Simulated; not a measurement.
# Tc of ScGa3 (Pm-3m) from its phonons, part 2 of 2

Wanted: λ, ω_log and Tc of ScGa3 (Pm-3m). The cell shown first is a relaxed one, from steps not shown here.

DFT PBEsol, scalar-relativistic, plane waves, PAW.

So far, coupling constant λ: step 2 (resistivity: q 3×3×3, k 9×9×9, scattering 12×12×12) 0.447. Also log mean phonon energy ħω_log (meV): step 2 16.9.

## 3. Electron–phonon run: q 3×3×3, k 12×12×12, scattering 20×20×20

The next rung changes the k mesh of the density and its response; the scattering mesh, which samples the Fermi surface.

The input, input.yaml:

```yaml
crystal:
  lattice:
    - [4.0522007287, 0.0, 0.0]
    - [0.0, 4.0522007287, 0.0]
    - [0.0, 0.0, 4.0522007287]
  atoms:
    - { symbol: Sc, position: [0.0, 0.0, 0.0] }
    - { symbol: Ga, position: [0.0, 0.5, 0.5] }
    - { symbol: Ga, position: [0.5, 0.0, 0.5] }
    - { symbol: Ga, position: [0.5, 0.5, 0.0] }
kpoints:
  mp_grid: { grid: [12, 12, 12] }
hamiltonian:
  xc: pbesol
scf:
  occupations: { method: methfessel_paxton, width: 0.2 }
output:
  eigenvalues: true
phonons:
  method: dfpt
  qmesh: [3, 3, 3]
  temperatures: { t_max: 1000, t_step: 50 }
  qpath:
    path:
      - [[0.0, 0.0, 0.0], [0.0, 0.5, 0.0], [0.5, 0.5, 0.0], [0.0, 0.0, 0.0], [0.5, 0.5, 0.5], [0.0, 0.5, 0.0]]
      - [[0.5, 0.5, 0.5], [0.5, 0.5, 0.0]]
    npoints: 6
  electrical_resistivity:
    mesh: [20, 20, 20]
    temperatures: [20.0, 50.0, 80.0, 100.0, 150.0, 200.0, 273.0, 300.0, 400.0, 500.0, 600.0, 800.0]
  superconductivity: { mesh: [20, 20, 20] }
```

The run is started by

```console
> dft run input.yaml --threads 16 --pin off --max-ram 122880MiB --backend cuda --events-out ev --progress --plain --runs-dir out
```

Numbers of over 12 decimals in the logs are rounded to 6 here.

The log of the run:

```text
[...]
Crystal: 4 atoms, lattice volume = 66.538 Å³
Basis set: ecut = 420 eV, 1309 PW (Γ), exchange–correlation on 60×60×60 points (8 copies of the dense FFT grid, shifted against one another)
Bands: 30, of which v1, the nominal top of the filled ones, is band 25 counted from 1 (24 counted from 0)
Symmetry: 48 space group operations
k-points: 84 of 1728
[...]
SCF iter   1: F=—  HF=-13343.193840 eV  |F-HF|=—  |Δ(HF+E_count)|=         —  Δρ=3.32e-3  dr2=1.32e-2  ethr=1.77e-3  ⟨swp⟩=5.0  Hψ=8956  notcnv=0
[...]
SCF iter   2: F=—  HF=-13343.191219 eV  |F-HF|=—  |Δ(HF+E_count)|=   2.62e-3  S|Δr|=    0.00e0  Δρ=1.91e-3  dr2=5.55e-3  ethr=2.65e-5  ⟨swp⟩=2.5  Hψ=5034  notcnv=0
[...]
SCF iter  10: F=-13343.189406 eV  HF=-13343.189406 eV  |F-HF|=1.82e-12  |Δ(HF+E_count)|=  1.82e-12  S|Δr|=    0.00e0  Δρ=6.22e-8  dr2=2.74e-12  ethr=1.00e-12  ⟨swp⟩=4.6  Hψ=9575  notcnv=0
SCF 1 converged in 10 iterations: F = -13343.189406 eV  dr2 = 2.74e-12
[...]
SCF iter   2: F=-13343.189406 eV  HF=-13343.189406 eV  |F-HF|=1.82e-12  |Δ(HF+E_count)|=   1.72e-9  S|Δr|=    0.00e0  Δρ=5.31e-8  dr2=1.84e-12  ethr=1.00e-12  ⟨swp⟩=5.0  Hψ=9813  notcnv=0
SCF 2 converged in 2 iterations: F = -13343.189406 eV  dr2 = 1.84e-12
[...]
NSCF: frozen V_eff on 84 k-points, pencils in batches of 32, up to order 120
[...]
NSCF: frozen V_eff on 84 k-points
[...]
SCF 3 converged in 10 iterations: F = -13343.189406 eV  dr2 = 2.73e-12
[...]
SCF converged after 10 iterations
[...]
vibrations of 27 cells: unjudged by the run; compare a larger repeat
[...]
--- Superconductivity: potentials and phonons of a 3×3×3 supercell ---
           mesh         λ    ħω_log (meV)  μ* declared at (meV)
       20×20×20    0.5441          16.678               20.030
       10×10×10    0.4612          16.900               20.093
          5×5×5    0.4449          17.066               20.081
  λ by the species' shares of the modes' patterns: Sc 0.1468, Ga 0.3972
[...]
0.08      4.092         4.208         3.873         3.883         3.884         3.893          3.886
      0.10      3.221         3.303         2.954         2.963         2.965         2.973          2.969
      0.12      2.452         2.509         2.180         2.183         2.190         2.193          2.193
      0.13      2.108         2.155         1.845         1.846         1.856         1.856          1.857
      0.14      1.791         1.830         1.545         1.543         1.555         1.553          1.556
      0.16      1.244         1.269         1.044         1.037         1.053         1.045          1.051
      0.20      0.486         0.494         0.395         0.382         0.401         0.388          0.396
[...]
vibrations of 27 cells: unjudged by the run; compare a larger repeat
[...]
```

It took 42 s on 1 × NVIDIA GB200 with 16 threads of Arm Neoverse V2, shared host; peak memory 5.9 GiB; 5.6 min of CPU time.

Numbers from this step:

```
zero-point energy                                 : 0.1142 eV/cell
highest frequency, solved or plainly interpolated : 260.8 cm⁻¹
Debye temperature (second moment)                 : 304 K
resistivity at 300 K                              : 11.9 μΩ cm
coupling constant λ                               : 0.5441
density of states at the Fermi level              : 0.9467 states/eV a spin and cell
log mean phonon energy ħω_log                     : 16.68 meV
transport coupling constant λ_tr                  : 0.5425, 0.5425, 0.5425 (xx, yy, zz)
Drude plasma energy                               : 7.123, 7.123, 7.123 eV (xx, yy, zz)
resistivity times mean free path                  : 8.749, 8.749, 8.749 × 10⁻¹⁶ Ω m² (xx, yy, zz)
second-moment phonon energy ħω₂                   : 20.03 meV
```

Transition temperatures:

```csv
μ*,McMillan Tc (K),Allen–Dynes Tc (K),isotropic Fermi-surface Tc (K),isotropic full bandwidth Tc (K),anisotropic Fermi-surface Tc (K),anisotropic full bandwidth Tc (K),anisotropic narrow window Tc (K)
0.08,4.09,4.21,3.87,3.88,3.88,3.89,3.89
0.1,3.22,3.3,2.95,2.96,2.97,2.97,2.97
0.12,2.45,2.51,2.18,2.18,2.19,2.19,2.19
0.13,2.11,2.15,1.85,1.85,1.86,1.86,1.86
0.14,1.79,1.83,1.55,1.54,1.56,1.55,1.56
0.16,1.24,1.27,1.04,1.04,1.05,1.05,1.05
0.2,0.486,0.494,0.395,0.382,0.401,0.388,0.396
```

The Eliashberg function α²F has structure finer than the step of the table below, so its rows give means over 1 meV, whole bins alone (the curve runs from 0.127 to 32.5 meV). Peaks (meV: height): α²F 10.1: 0.154, 14.4: 0.491, 15.2: 0.521, 18.5: 0.504, 27.6: 0.52, 29.9: 0.746; α²F tr 10.1: 0.174, 14.4: 0.613, 15.2: 0.575, 18.5: 0.511, 20.0: 0.302, 27.6: 0.500, 29.9: 0.664.

Table of Eliashberg function α²F by phonon energy; means over each step:

```csv
phonon energy (meV),α²F,α²F tr
1,2.4e-4,1.0e-4
2,0.00190,0.00106
3,0.00521,0.00385
4,0.00989,0.00800
5,0.0166,0.0137
6,0.0250,0.0220
7,0.0351,0.0346
8,0.0509,0.0521
9,0.0724,0.0758
10,0.120,0.131
11,0.0903,0.0871
12,0.0666,0.0595
13,0.0510,0.0444
14,0.201,0.236
15,0.404,0.461
16,0.258,0.274
17,0.338,0.327
18,0.410,0.397
19,0.330,0.351
20,0.236,0.251
21,0.172,0.174
22,0.00757,0.00504
23,0,0
24,0,0
25,0,0
26,0.0134,0.0109
27,0.204,0.186
28,0.353,0.340
29,0.333,0.320
30,0.680,0.610
31,0.475,0.410
```

The Eliashberg function α²F has structure finer than the step of the table below, so its rows give means over 1 meV, whole bins alone (the curve runs from 0.127 to 32.5 meV). Peaks (meV: height): α²F 10.1: 0.154, 14.4: 0.491, 15.2: 0.521, 18.5: 0.504, 27.6: 0.52, 29.9: 0.746; Sc 14.4: 0.074, 27.6: 0.445, 29.9: 0.570; Ga 10.1: 0.147, 14.4: 0.417, 15.2: 0.455, 16.9: 0.387, 18.5: 0.478, 20.0: 0.272, 30.7: 0.176.

Eliashberg function α²F against phonon energy; means over each step:

```csv
phonon energy (meV),α²F,Sc,Ga
1,2.4e-4,2.8e-5,2.1e-4
2,0.00190,3.4e-4,0.00156
3,0.00521,8.9e-4,0.00430
4,0.00989,0.00166,0.00823
5,0.0166,0.00266,0.0139
6,0.0250,0.00390,0.0212
7,0.0351,0.00480,0.0304
8,0.0509,0.00544,0.0455
9,0.0724,0.00570,0.0667
10,0.120,0.00605,0.114
11,0.0903,0.00455,0.0858
12,0.0666,0.00275,0.0639
13,0.0510,0.00275,0.0483
14,0.201,0.0280,0.173
15,0.404,0.0550,0.349
16,0.258,0.0221,0.236
17,0.338,0.0168,0.321
18,0.410,0.0198,0.390
19,0.330,0.0152,0.314
20,0.236,0.0107,0.225
21,0.172,0.00438,0.168
22,0.00757,8.6e-5,0.00747
23,0,0,0
24,0,0,0
25,0,0,0
26,0.0134,0.0127,7.3e-4
27,0.204,0.178,0.0258
28,0.353,0.297,0.0559
29,0.333,0.264,0.0685
30,0.680,0.518,0.162
31,0.475,0.352,0.123
```

Anisotropic full-bandwidth solution, weighted at the Fermi level. Gaps:

```csv
mu*,T (K),mean gap (meV),5 % (meV),95 % (meV),mean Z
0.1,0.743,0.456,0.432,0.476,1.53
0.1,1.49,0.437,0.413,0.456,1.53
0.1,2.23,0.355,0.336,0.37,1.53
0.1,2.68,0.241,0.228,0.251,1.53
0.13,0.464,0.283,0.266,0.297,1.53
0.13,0.928,0.271,0.255,0.285,1.53
0.13,1.39,0.22,0.206,0.231,1.53
0.13,1.67,0.149,0.14,0.157,1.53
0.16,0.261,0.159,0.148,0.168,1.53
0.16,0.523,0.152,0.141,0.161,1.53
0.16,0.784,0.123,0.115,0.131,1.53
0.16,0.941,0.0835,0.0778,0.0886,1.53
```

The dTc/da2F by phonon energy:

```csv
phonon energy (meV),dTc/da2F (K/meV)
1,-
2,5.63
3,5.10
4,4.59
5,4.15
6,3.78
7,3.47
8,3.21
9,2.97
10,2.77
11,2.59
12,2.44
13,2.29
14,2.17
15,2.05
16,1.95
17,1.86
18,1.77
19,1.69
20,1.61
21,1.54
22,1.48
23,1.42
24,1.37
25,1.31
26,1.26
27,1.22
28,1.18
29,1.14
30,1.1
31,1.07
32,1.03
```

The share of the Fermi-level states by lambda of a state:

```csv
lambda of a state,share of the Fermi-level states
0.4770,0.0016
0.4810,0
0.4860,0
0.4910,0.001
0.4960,0.0068
0.5010,0.0241
0.5060,1.0e-4
0.5110,0.0153
0.5160,0.0845
0.5200,0.014
0.5250,0.0899
0.5300,0.0609
0.5350,0.0184
0.5400,0.116
0.5450,0.0594
0.5500,0.130
0.5540,0.0951
0.5590,0.108
0.5640,0.0695
0.5690,0.0108
0.5740,0.0579
0.5790,0.0269
0.5840,0.0033
0.5890,0.0071
```

## 4. Summary of results

```yaml
meshes: q 3×3×3, k 12×12×12, scattering 20×20×20
coupling_constant_lambda: 0.544
log_mean_phonon_energy_omega_log: 16.7 meV
allen_dynes_tc_at_mu_star_0p1: 3.3 K
allen_dynes_tc_at_mu_star_0p13: 2.15 K
anisotropic_eliashberg_tc_at_mu_star_0p1: 2.97 K
anisotropic_eliashberg_tc_at_mu_star_0p13: 1.86 K
```

What this shows: In the last run (PBEsol, q 3×3×3, k 12×12×12, scattering 20×20×20), with λ = 0.54 and ħω_log = 16.7 meV, Tc at μ* = 0.13 is 2.1 K by McMillan's formula, 2.1 K by Allen and Dynes's and 1.9 K by the anisotropic Eliashberg equations. Allen and Dynes's formula meets the measured 2.1 K at μ* near 0.13. Raising μ* from 0.10 to 0.16 lowers the Allen–Dynes value from 3.3 to 1.3 K. The mean gap at a quarter of Tc gives 2Δ/k_B Tc = 3.53, against 3.53 in weak-coupling theory. By the run's own test λ is not converged in the fine mesh: it moves by 15 % between the two finest. The run's transport test calls it not converged in the mesh; ρ(300 K) moves by 9 % in the component that moves most. λ of these runs moves by 15 to 16 % between their two finest meshes, and Tc by more, so small gaps between the runs or to the measured value rank nothing. Over the runs, λ takes the values 0.447 and 0.544, in the order shown. μ* is a typed number, phonons are harmonic, and spin fluctuations are left out; at μ* = 0.13 McMillan's formula turns 1 % in λ into about 4.3 % in Tc.

Comparison with the measured values:

| quantity | measured | Allen–Dynes, PBEsol, q 3×3×3, fine 12×12×12 | Eliashberg, PBEsol, q 3×3×3, fine 12×12×12 | Allen–Dynes, PBEsol, q 3×3×3, fine 20×20×20 | Eliashberg, PBEsol, q 3×3×3, fine 20×20×20 |
| --- | --- | --- | --- | --- | --- |
| superconducting transition temperature (μ* = 0.13) (kelvin) | 2.1 | 0.78 (-62.8 %) | 0.67 (-68.1 %) | 2.15 (+2.4 %) | 1.86 (-11.4 %) |

Measured values from arxiv:1205.6836 (2012).

**Verdict.** For the superconducting transition temperature, of the levels listed nearest comes Allen–Dynes, PBEsol, q 3×3×3, fine 20×20×20 (+2.4 %, good agreement) and farthest Eliashberg, PBEsol, q 3×3×3, fine 12×12×12 (-68.1 %, a clear miss). Limits of convergence are named above.

[Logs are printed without paths, hosts, clocks, repeated set-up lines and the standing remarks that a program may print on its own settings, such as how far it seeks lower states.]

[Hosts, paths, dates, database ids (printed as entryN), source tags and the programs' standing remarks are cut or masked in the printed files.]
